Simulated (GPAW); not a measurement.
## SnP (I4mm): the P K absorption edge

What does one-electron theory with a core hole give for the P K edge of SnP (I4mm)?

Method: X-ray absorption from dipole matrix elements to empty bands, plane-wave PAW LDA, in GPAW 26.7.0.

Most raw output is cut from this account.

## (1) Set-up

The structure is tetragonal, space group I4mm (No. 107). The conventional cell has a = 3.831 Å, b = 3.831 Å, c = 5.963 Å, α = 90.00°, β = 90.00°, γ = 90.00°. Nearest to Sn lie 5 P at 2.55 to 2.74 Å. P has 5 Sn at 2.55 to 2.74 Å nearest. Farther neighbours are not listed.

As a file:

```
Sn P
1.0
    -1.91550    1.91550    2.98150
     1.91550   -1.91550    2.98150
     1.91550    1.91550   -2.98150
Sn P
1 1
Direct
  0.00000 0.00000 0.00000
  0.42800 0.42800 0.00000
```

## (2) The field without a hole

The ground state comes first: it tells whether the system has a gap, which decides how the excited electron is treated.

File scf.py:

```python
import numpy as np
from ase import Atoms
from ase.parallel import parprint, paropen
from gpaw import GPAW, PW, FermiDirac, Mixer, MixerDif, setup_paths
from gpaw.test import gen
setup_paths.insert(0, '.')
gen('P', name='nch1s', xcname='LDA', corehole=(1, 0, 0), write_xml=True)
from gpaw.mpi import world
world.barrier()

atoms = Atoms('SnP',
    cell=[[-1.9155, 1.9155, 2.9815],
     [1.9155, -1.9155, 2.9815],
     [1.9155, 1.9155, -2.9815]],
    scaled_positions=[[0, 0, 0],
     [0.428, 0.428, 0]],
    pbc=True)
atoms.calc = calc = GPAW(legacy_gpaw=True, mode=PW(430), xc='LDA', setups={1: 'nch1s'},
    kpts={'size': (9, 9, 9), 'gamma': True}, occupations=FermiDirac(0.05),
    charge=0, mixer=Mixer(0.1, 5, 50), maxiter=150,
    convergence={'density': 0.0001}, txt='scf.txt')
energy = atoms.get_potential_energy() + calc.get_reference_energy()
ef = calc.get_fermi_level()
out = dict(energy=energy, fermi=ef, forces=atoms.get_forces().tolist())
parprint(f'all-electron energy {energy:.4f} eV, Fermi level {ef:.4f} eV')
ev = np.array([[calc.get_eigenvalues(k, s) for k in range(len(calc.get_ibz_k_points()))] for s in range(calc.get_number_of_spins())])
out['homo'], out['lumo'], out['counts'] = ev[ev < ef].max(), ev[ev > ef].min(), sorted(set((ev < ef).sum((0, 2)).tolist()))
out['filled'] = (ev[:, 0] < ef).sum(1).tolist()
import json
with paropen('out.json', 'w') as f:
    json.dump(out, f)
```

Launch:

```
$ OMP_NUM_THREADS=1 mpirun -n 4 gpaw python scf.py
```

Elapsed: 5 s, on 4 MPI ranks of Arm Neoverse V2, shared host; peak memory 0.17 GiB.

The mesh shows no gap, so the system is treated as a metal and the core electron is put at the Fermi level (neutral cell).

## (3) Spectrum without a core hole, P atom 2

Without a hole the spectrum is the empty density of states of the right symmetry on the absorber, weighted by matrix elements. It needs only the small cell and serves as the baseline. The data set with a hole of occupation 0 only carries the core orbital.

The absorber has 1 Sn at 2.55 Å and 4 Sn at 2.74 Å (distorted square pyramidal, site symmetry 4mm).

File xas.py:

```python
import numpy as np
from ase import Atoms
from ase.parallel import parprint, paropen
from gpaw import GPAW, PW, FermiDirac, Mixer, MixerDif, setup_paths
from gpaw.test import gen
setup_paths.insert(0, '.')
gen('P', name='nch1s', xcname='LDA', corehole=(1, 0, 0), write_xml=True)
from gpaw.mpi import world
world.barrier()

atoms = Atoms('SnP',
    cell=[[-1.9155, 1.9155, 2.9815],
     [1.9155, -1.9155, 2.9815],
     [1.9155, 1.9155, -2.9815]],
    scaled_positions=[[0, 0, 0],
     [0.428, 0.428, 0]],
    pbc=True)
atoms.calc = calc = GPAW(legacy_gpaw=True, mode=PW(430), xc='LDA', setups={1: 'nch1s'},
    kpts={'size': (12, 12, 12), 'gamma': True}, occupations=FermiDirac(0.1),
    charge=0, mixer=Mixer(0.1, 5, 50), maxiter=150,
    convergence={'density': 0.0001}, txt='scf.txt')
energy = atoms.get_potential_energy() + calc.get_reference_energy()
ef = calc.get_fermi_level()
out = dict(energy=energy, fermi=ef, forces=atoms.get_forces().tolist())
parprint(f'all-electron energy {energy:.4f} eV, Fermi level {ef:.4f} eV')
ev = np.array([[calc.get_eigenvalues(k, s) for k in range(len(calc.get_ibz_k_points()))] for s in range(calc.get_number_of_spins())])
out['homo'], out['lumo'], out['counts'] = ev[ev < ef].max(), ev[ev > ef].min(), sorted(set((ev < ef).sum((0, 2)).tolist()))
out['filled'] = (ev[:, 0] < ef).sum(1).tolist()

from ase.units import Ha
from gpaw.xas import dipole_matrix_elements
nb = int(calc.get_number_of_electrons() / 2) + 29
top = nb
nscf = calc.fixed_density(kpts={'size': (11, 11, 11), 'gamma': True},
    convergence={'eigenstates': 1.0}, txt='nscf.txt')
nscf.diagonalize_full_hamiltonian(nbands=nb)
cell = atoms.cell.array
ops = [cell.T @ U.T @ np.linalg.inv(cell.T) for U in nscf.wfs.kd.symmetry.op_scc]
E = np.arange(-25, 34, 0.1)
fwhm = np.interp(E, [4, 25], [0.9, 3.5])
Y, X, zero, highest = 0, 0, 1e9, 1e9
for spin in range(nscf.get_number_of_spins()):
    wfs = nscf.wfs
    A = dipole_matrix_elements(wfs.setups[1])
    eps = np.zeros((wfs.kd.nibzkpts, nb))
    d = np.zeros((3, A.shape[1], wfs.kd.nibzkpts, nb), complex)
    for kpt in wfs.kpt_u:
        if kpt.s == spin and 1 in kpt.P_ani:
            eps[kpt.k] = kpt.eps_n * Ha
            d[:, :, kpt.k] = (kpt.weight * wfs.nspins / 2) ** 0.5 * np.inner(A, kpt.P_ani[1])
    world.sum(eps)
    world.sum(d)
    T = np.einsum('amkn,bmkn->abkn', d, d.conj()).real
    T = sum(np.einsum('ai,ijkn,bj->abkn', R, T, R) for R in ops) / len(ops)
    empty = eps > ef
    zero, highest = min(zero, eps[empty].min()), min(highest, eps[:, top - 1].min())
    lines = [(eps, T, empty)] if spin == 0 else lines + [(eps, T, empty)]
for eps, T, empty in lines:
    f = np.einsum('aakn->akn', T).reshape(3, -1)
    x = eps.ravel() - zero
    w = np.interp(x, E, fwhm) / 2.35482
    g = np.exp(-0.5 * ((E[:, None] - x) / w) ** 2) / (w * (2 * np.pi) ** 0.5)
    Y = Y + (f * empty.ravel()) @ g.T
    X = X + (f * ~empty.ravel()) @ g.T
out.update(E=E.round(2).tolist(), xas=Y.tolist(), xes=X.tolist(), zero=zero, valid=highest - zero, nk=len(eps), nb=nb)
for i in range(0, len(E), 10):
    parprint(f'{E[i]:7.2f}', *(f'{v:10.3e}' for v in Y[:, i]))
import json
with paropen('out.json', 'w') as f:
    json.dump(out, f)
```

Launch:

```
$ OMP_NUM_THREADS=1 mpirun -n 4 gpaw python xas.py
```

Run time: 66 s. Hardware: 4 MPI ranks; peak memory 0.29 GiB; 4.4 min of CPU time.

The P K spectrum, P atom 2, no core hole (energy from the lowest empty level; intensity scaled to a mean of 1 over the first 20 eV; polarised curves are means over the symmetry-equivalent atoms):

```csv
E (eV),isotropic,ε ⊥ c,ε ∥ c
-2.0,0.00,0.00,0.00
-1.5,0.00,0.00,0.00
-1.0,0.00,0.00,0.00
-0.5,0.06,0.07,0.05
0.0,0.42,0.50,0.26
0.5,1.01,1.30,0.45
1.0,1.16,1.53,0.43
1.5,0.72,0.85,0.46
2.0,0.64,0.54,0.83
2.5,1.02,0.81,1.46
3.0,1.47,1.18,2.06
3.5,1.63,1.47,1.95
4.0,1.82,1.87,1.71
4.5,2.06,2.16,1.88
5.0,1.99,2.00,1.98
5.5,1.87,1.87,1.86
6.0,1.71,1.77,1.61
6.5,1.50,1.54,1.41
7.0,1.36,1.45,1.18
7.5,1.30,1.47,0.97
8.0,1.11,1.30,0.72
8.5,0.86,1.03,0.52
9.0,0.69,0.81,0.44
9.5,0.59,0.66,0.44
10.0,0.55,0.57,0.50
10.5,0.55,0.51,0.65
11.0,0.60,0.47,0.86
11.5,0.67,0.47,1.06
12.0,0.73,0.52,1.15
12.5,0.78,0.62,1.11
13.0,0.81,0.71,1.00
13.5,0.81,0.77,0.89
14.0,0.80,0.78,0.83
14.5,0.78,0.75,0.82
15.0,0.78,0.75,0.84
15.5,0.79,0.76,0.87
16.0,0.81,0.77,0.88
16.5,0.81,0.78,0.86
17.0,0.79,0.77,0.83
17.5,0.77,0.76,0.80
18.0,0.76,0.74,0.78
18.5,0.74,0.73,0.77
19.0,0.73,0.72,0.76
19.5,0.72,0.71,0.74
20.0,0.71,0.71,0.72
20.5,0.71,0.72,0.70
21.0,0.72,0.74,0.68
21.5,0.74,0.78,0.67
22.0,0.77,0.82,0.66
22.5,0.80,0.87,0.66
23.0,0.84,0.92,0.67
23.5,0.88,0.98,0.70
24.0,0.93,1.03,0.74
24.5,0.97,1.07,0.78
25.0,1.01,1.10,0.83
25.5,1.03,1.11,0.87
26.0,1.03,1.10,0.90
26.5,1.02,1.07,0.91
27.0,0.98,1.02,0.91
27.5,0.94,0.96,0.89
28.0,0.89,0.90,0.87
28.5,0.85,0.85,0.86
29.0,0.82,0.81,0.85
29.5,0.82,0.79,0.87
30.0,0.83,0.80,0.89
30.5,0.86,0.83,0.93
31.0,0.90,0.87,0.96
```

Main maxima below 24 eV (height): 0.8 eV (1.20), 4.6 eV (2.07) and 13.3 eV (0.82). A K edge sees empty p states on the absorber.

The same matrix elements for filled bands give the P K emission of P atom 2 (ground-state approximation; energy from the lowest empty level, largest value 1):

```csv
E (eV),emission
-24.00,0.00
-23.25,0.00
-22.50,0.00
-21.75,0.00
-21.00,0.00
-20.25,0.00
-19.50,0.00
-18.75,0.00
-18.00,0.00
-17.25,0.00
-16.50,0.00
-15.75,0.00
-15.00,0.00
-14.25,0.00
-13.50,0.00
-12.75,0.00
-12.00,0.01
-11.25,0.01
-10.50,0.01
-9.75,0.00
-9.00,0.01
-8.25,0.10
-7.50,0.18
-6.75,0.14
-6.00,0.12
-5.25,0.24
-4.50,0.41
-3.75,0.60
-3.00,0.84
-2.25,0.98
-1.50,0.93
-0.75,0.53
0.00,0.15
0.75,0.01
1.50,0.00
2.25,0.00
3.00,0.00
```

Emission maxima: -7.4 eV (0.19) and -2.0 eV (1.00).

## (4) Supercell without a hole, the energy reference

The photon energy needs a difference of total energies, so the cell and mesh of the coming hole run are first run without a hole.

scf.py: that of step 2 with these lines changed.

```diff
@@ -10,11 +10,21 @@
 
-atoms = Atoms('SnP',
-    cell=[[-1.9155, 1.9155, 2.9815],
-     [1.9155, -1.9155, 2.9815],
-     [1.9155, 1.9155, -2.9815]],
+atoms = Atoms('Sn6P6',
+    cell=[[-1.9155, -5.7465, 2.9815],
+     [-1.9155, 5.7465, 2.9815],
+     [-3.831, 0, -5.963]],
     scaled_positions=[[0, 0, 0],
-     [0.428, 0.428, 0]],
+     [0.66666667, 0.33333333, 0],
+     [0.33333333, 0.66666667, 0],
+     [0.5, 0.5, 0.5],
+     [0.16666667, 0.83333333, 0.5],
+     [0.83333333, 0.16666667, 0.5],
+     [0.214, 0.214, 0.786],
+     [0.88066667, 0.54733333, 0.786],
+     [0.54733333, 0.88066667, 0.786],
+     [0.714, 0.714, 0.286],
+     [0.38066667, 0.04733333, 0.286],
+     [0.04733333, 0.38066667, 0.286]],
     pbc=True)
-atoms.calc = calc = GPAW(legacy_gpaw=True, mode=PW(430), xc='LDA', setups={1: 'nch1s'},
-    kpts={'size': (9, 9, 9), 'gamma': True}, occupations=FermiDirac(0.05),
+atoms.calc = calc = GPAW(legacy_gpaw=True, mode=PW(430), xc='LDA', setups={6: 'nch1s'},
+    kpts={'size': (5, 5, 4), 'gamma': True}, occupations=FermiDirac(0.1),
     charge=0, mixer=Mixer(0.1, 5, 50), maxiter=150,
```

Launch:

```
$ OMP_NUM_THREADS=1 mpirun -n 4 gpaw python scf.py
```

The job ended after 86 s (4 MPI ranks; peak memory 0.34 GiB).

Reference energy: -1062893.760 eV with the cores included.

## (5) Spectrum with XCH, P atom 2

The holes are 6.8 Å apart. In GPAW the data set carries the hole's charge, so charge=0 means a charged cell and charge=-1 a neutral one. The excited electron is kept in the cell, where it fills the lowest empty states and screens the hole. After the field has converged, empty bands are computed with the density fixed and the dipole matrix elements are summed.

xas.py: that of step 3 with these lines changed.

```diff
@@ -6,3 +6,3 @@
 setup_paths.insert(0, '.')
-gen('P', name='nch1s', xcname='LDA', corehole=(1, 0, 0), write_xml=True)
+gen('P', name='fch1s', xcname='LDA', corehole=(1, 0, 1), write_xml=True)
 from gpaw.mpi import world
@@ -10,12 +10,22 @@
 
-atoms = Atoms('SnP',
-    cell=[[-1.9155, 1.9155, 2.9815],
-     [1.9155, -1.9155, 2.9815],
-     [1.9155, 1.9155, -2.9815]],
+atoms = Atoms('Sn6P6',
+    cell=[[-1.9155, -5.7465, 2.9815],
+     [-1.9155, 5.7465, 2.9815],
+     [-3.831, 0, -5.963]],
     scaled_positions=[[0, 0, 0],
-     [0.428, 0.428, 0]],
+     [0.66666667, 0.33333333, 0],
+     [0.33333333, 0.66666667, 0],
+     [0.5, 0.5, 0.5],
+     [0.16666667, 0.83333333, 0.5],
+     [0.83333333, 0.16666667, 0.5],
+     [0.214, 0.214, 0.786],
+     [0.88066667, 0.54733333, 0.786],
+     [0.54733333, 0.88066667, 0.786],
+     [0.714, 0.714, 0.286],
+     [0.38066667, 0.04733333, 0.286],
+     [0.04733333, 0.38066667, 0.286]],
     pbc=True)
-atoms.calc = calc = GPAW(legacy_gpaw=True, mode=PW(430), xc='LDA', setups={1: 'nch1s'},
-    kpts={'size': (12, 12, 12), 'gamma': True}, occupations=FermiDirac(0.1),
-    charge=0, mixer=Mixer(0.1, 5, 50), maxiter=150,
+atoms.calc = calc = GPAW(legacy_gpaw=True, mode=PW(430), xc='LDA', setups={6: 'fch1s'},
+    kpts={'size': (5, 5, 4), 'gamma': True}, occupations=FermiDirac(0.1),
+    charge=-1, mixer=Mixer(0.1, 5, 50), maxiter=150,
     convergence={'density': 0.0001}, txt='scf.txt')
@@ -31,10 +41,9 @@
 from gpaw.xas import dipole_matrix_elements
-nb = int(calc.get_number_of_electrons() / 2) + 29
-top = nb
-nscf = calc.fixed_density(kpts={'size': (11, 11, 11), 'gamma': True},
-    convergence={'eigenstates': 1.0}, txt='nscf.txt')
-nscf.diagonalize_full_hamiltonian(nbands=nb)
+nb = int(calc.get_number_of_electrons() / 2) + 159
+top, nb = nb, nb + 8 + nb // 12
+nscf = calc.fixed_density(kpts={'size': (6, 6, 5), 'gamma': True}, nbands=nb,
+    convergence={'bands': top, 'eigenstates': 1e-5}, maxiter=60, txt='nscf.txt')
 cell = atoms.cell.array
 ops = [cell.T @ U.T @ np.linalg.inv(cell.T) for U in nscf.wfs.kd.symmetry.op_scc]
-E = np.arange(-25, 34, 0.1)
+E = np.arange(-6, 34, 0.1)
 fwhm = np.interp(E, [4, 25], [0.9, 3.5])
@@ -43,3 +52,3 @@
     wfs = nscf.wfs
-    A = dipole_matrix_elements(wfs.setups[1])
+    A = dipole_matrix_elements(wfs.setups[6])
     eps = np.zeros((wfs.kd.nibzkpts, nb))
@@ -47,5 +56,5 @@
     for kpt in wfs.kpt_u:
-        if kpt.s == spin and 1 in kpt.P_ani:
+        if kpt.s == spin and 6 in kpt.P_ani:
             eps[kpt.k] = kpt.eps_n * Ha
-            d[:, :, kpt.k] = (kpt.weight * wfs.nspins / 2) ** 0.5 * np.inner(A, kpt.P_ani[1])
+            d[:, :, kpt.k] = (kpt.weight * wfs.nspins / 2) ** 0.5 * np.inner(A, kpt.P_ani[6])
     world.sum(eps)
```

Launch:

```
$ OMP_NUM_THREADS=1 mpirun -n 4 gpaw python xas.py
```

Elapsed: 10 min, on 4 MPI ranks; peak memory 0.82 GiB; 41 min of CPU time.

The P K spectrum, P atom 2, excited-electron core hole (neutral cell) (energy from the lowest empty level; intensity scaled to a mean of 1 over the first 20 eV; polarised curves are means over the symmetry-equivalent atoms):

```csv
E (eV),isotropic,ε ⊥ c,ε ∥ c
-2.00,0.00,0.00,0.00
-1.25,0.00,0.00,0.00
-0.50,0.15,0.19,0.07
0.25,1.09,1.40,0.46
1.00,0.88,1.01,0.62
1.75,1.08,0.72,1.82
2.50,2.04,1.65,2.84
3.25,2.11,2.22,1.89
4.00,2.11,2.30,1.74
4.75,1.59,1.61,1.54
5.50,1.32,1.37,1.22
6.25,1.14,1.21,1.00
7.00,1.00,1.11,0.80
7.75,0.76,0.90,0.49
8.50,0.55,0.64,0.37
9.25,0.50,0.52,0.47
10.00,0.53,0.46,0.68
10.75,0.62,0.43,0.99
11.50,0.73,0.50,1.19
12.25,0.80,0.66,1.08
13.00,0.82,0.79,0.87
13.75,0.80,0.81,0.79
14.50,0.81,0.81,0.82
15.25,0.84,0.83,0.87
16.00,0.85,0.84,0.87
16.75,0.82,0.82,0.82
17.50,0.80,0.80,0.79
18.25,0.78,0.78,0.78
19.00,0.77,0.77,0.76
19.75,0.78,0.80,0.74
20.50,0.80,0.85,0.72
21.25,0.85,0.92,0.71
22.00,0.91,1.00,0.72
22.75,0.98,1.08,0.77
23.50,1.04,1.15,0.84
24.25,1.09,1.18,0.92
25.00,1.10,1.16,0.99
25.75,1.06,1.09,1.01
26.50,0.99,0.99,0.99
27.25,0.91,0.90,0.95
28.00,0.85,0.82,0.92
28.75,0.83,0.79,0.92
29.50,0.85,0.80,0.95
30.25,0.91,0.86,1.01
```

Main maxima below 24 eV (height): 0.5 eV (1.23), 2.9 eV (2.17), 4.0 eV (2.11) and 15.7 eV (0.85). 

The total-energy difference is 2146.39 eV. One term is added: -15.84 eV, since the hole is spin-paired here and a spin-polarised one costs that much less in the free atom (computed apart). The photon energy is then 2130.55 eV. The functional leaves an error in such absolute values: in the free atom LDA prices this hole 8.5 eV below PBE (computed apart), and PBE is itself good to a few eV.

## (6) Supercell without a hole, the energy reference

The cell and mesh change for the next run, so it gets a reference energy of its own.

scf.py: that of step 4 with these lines changed.

```diff
@@ -10,21 +10,13 @@
 
-atoms = Atoms('Sn6P6',
-    cell=[[-1.9155, -5.7465, 2.9815],
-     [-1.9155, 5.7465, 2.9815],
-     [-3.831, 0, -5.963]],
+atoms = Atoms('Sn2P2',
+    cell=[[-1.9155, 1.9155, 2.9815],
+     [1.9155, -1.9155, 2.9815],
+     [3.831, 3.831, 0]],
     scaled_positions=[[0, 0, 0],
-     [0.66666667, 0.33333333, 0],
-     [0.33333333, 0.66666667, 0],
      [0.5, 0.5, 0.5],
-     [0.16666667, 0.83333333, 0.5],
-     [0.83333333, 0.16666667, 0.5],
-     [0.214, 0.214, 0.786],
-     [0.88066667, 0.54733333, 0.786],
-     [0.54733333, 0.88066667, 0.786],
-     [0.714, 0.714, 0.286],
-     [0.38066667, 0.04733333, 0.286],
-     [0.04733333, 0.38066667, 0.286]],
+     [0.428, 0.428, 0],
+     [0.928, 0.928, 0.5]],
     pbc=True)
-atoms.calc = calc = GPAW(legacy_gpaw=True, mode=PW(430), xc='LDA', setups={6: 'nch1s'},
-    kpts={'size': (5, 5, 4), 'gamma': True}, occupations=FermiDirac(0.1),
+atoms.calc = calc = GPAW(legacy_gpaw=True, mode=PW(430), xc='LDA', setups={2: 'nch1s'},
+    kpts={'size': (6, 6, 5), 'gamma': True}, occupations=FermiDirac(0.1),
     charge=0, mixer=Mixer(0.1, 5, 50), maxiter=150,
```

Launch:

```
$ OMP_NUM_THREADS=1 mpirun -n 4 gpaw python scf.py
```

It took 9.3 s on 4 MPI ranks; peak memory 0.19 GiB.

## (7) Spectrum with XCH, P atom 2

A smaller cell brings the holes closer; here they are 4.0 Å apart.

Changed against the first core-hole run: supercell atoms from 12 to 4; the field's mesh follows (5×5×4 to 6×6×5).

xas.py: that of step 5 with these lines changed.

```diff
@@ -10,21 +10,13 @@
 
-atoms = Atoms('Sn6P6',
-    cell=[[-1.9155, -5.7465, 2.9815],
-     [-1.9155, 5.7465, 2.9815],
-     [-3.831, 0, -5.963]],
+atoms = Atoms('Sn2P2',
+    cell=[[-1.9155, 1.9155, 2.9815],
+     [1.9155, -1.9155, 2.9815],
+     [3.831, 3.831, 0]],
     scaled_positions=[[0, 0, 0],
-     [0.66666667, 0.33333333, 0],
-     [0.33333333, 0.66666667, 0],
      [0.5, 0.5, 0.5],
-     [0.16666667, 0.83333333, 0.5],
-     [0.83333333, 0.16666667, 0.5],
-     [0.214, 0.214, 0.786],
-     [0.88066667, 0.54733333, 0.786],
-     [0.54733333, 0.88066667, 0.786],
-     [0.714, 0.714, 0.286],
-     [0.38066667, 0.04733333, 0.286],
-     [0.04733333, 0.38066667, 0.286]],
+     [0.428, 0.428, 0],
+     [0.928, 0.928, 0.5]],
     pbc=True)
-atoms.calc = calc = GPAW(legacy_gpaw=True, mode=PW(430), xc='LDA', setups={6: 'fch1s'},
-    kpts={'size': (5, 5, 4), 'gamma': True}, occupations=FermiDirac(0.1),
+atoms.calc = calc = GPAW(legacy_gpaw=True, mode=PW(430), xc='LDA', setups={2: 'fch1s'},
+    kpts={'size': (6, 6, 5), 'gamma': True}, occupations=FermiDirac(0.1),
     charge=-1, mixer=Mixer(0.1, 5, 50), maxiter=150,
@@ -41,5 +33,5 @@
 from gpaw.xas import dipole_matrix_elements
-nb = int(calc.get_number_of_electrons() / 2) + 159
+nb = int(calc.get_number_of_electrons() / 2) + 55
 top, nb = nb, nb + 8 + nb // 12
-nscf = calc.fixed_density(kpts={'size': (6, 6, 5), 'gamma': True}, nbands=nb,
+nscf = calc.fixed_density(kpts={'size': (8, 8, 6), 'gamma': True}, nbands=nb,
     convergence={'bands': top, 'eigenstates': 1e-5}, maxiter=60, txt='nscf.txt')
@@ -52,3 +44,3 @@
     wfs = nscf.wfs
-    A = dipole_matrix_elements(wfs.setups[6])
+    A = dipole_matrix_elements(wfs.setups[2])
     eps = np.zeros((wfs.kd.nibzkpts, nb))
@@ -56,5 +48,5 @@
     for kpt in wfs.kpt_u:
-        if kpt.s == spin and 6 in kpt.P_ani:
+        if kpt.s == spin and 2 in kpt.P_ani:
             eps[kpt.k] = kpt.eps_n * Ha
-            d[:, :, kpt.k] = (kpt.weight * wfs.nspins / 2) ** 0.5 * np.inner(A, kpt.P_ani[6])
+            d[:, :, kpt.k] = (kpt.weight * wfs.nspins / 2) ** 0.5 * np.inner(A, kpt.P_ani[2])
     world.sum(eps)
```

Launch:

```
$ OMP_NUM_THREADS=1 mpirun -n 4 gpaw python xas.py
```

The job ended after 42 s (4 MPI ranks; peak memory 0.31 GiB; 2.8 min of CPU time).

These settings depart from the first run's and aren't meant as converged.

Against the first run the r.m.s. difference is 17 %. The highest intensity below 16 eV goes from 2.9 eV (2.17) to 3.5 eV (2.76).

```csv
E (eV),first run,this run
-2.0,0.00,0.00
-0.5,0.15,0.12
1.0,0.88,0.61
2.5,2.04,1.92
4.0,2.11,2.47
5.5,1.32,1.29
7.0,1.00,0.74
8.5,0.55,0.47
10.0,0.53,0.53
11.5,0.73,0.77
13.0,0.82,0.87
14.5,0.81,0.89
16.0,0.85,0.84
17.5,0.80,0.76
19.0,0.77,0.79
20.5,0.80,0.83
22.0,0.91,0.92
23.5,1.04,1.06
25.0,1.10,1.09
26.5,0.99,0.97
28.0,0.85,0.86
29.5,0.85,0.88
```

(Continued in part 2 of 2.)

[Logs are printed without paths, hosts, clocks, repeated set-up lines and the standing remarks that a program may print on its own settings, such as how far it seeks lower states.]

[Hosts, paths, dates, database ids (printed as entryN), source tags and the programs' standing remarks are cut or masked in the printed files.]

[Lists of maxima count a maximum above −3 eV only where it reaches 4 % of the highest in the window and stands out from its surroundings by 2 % of it (1.5 % where it reaches 55 %); shoulders and weaker maxima are passed over, and of the rest the first, up to two pre-edge ones and the few strongest are named.]
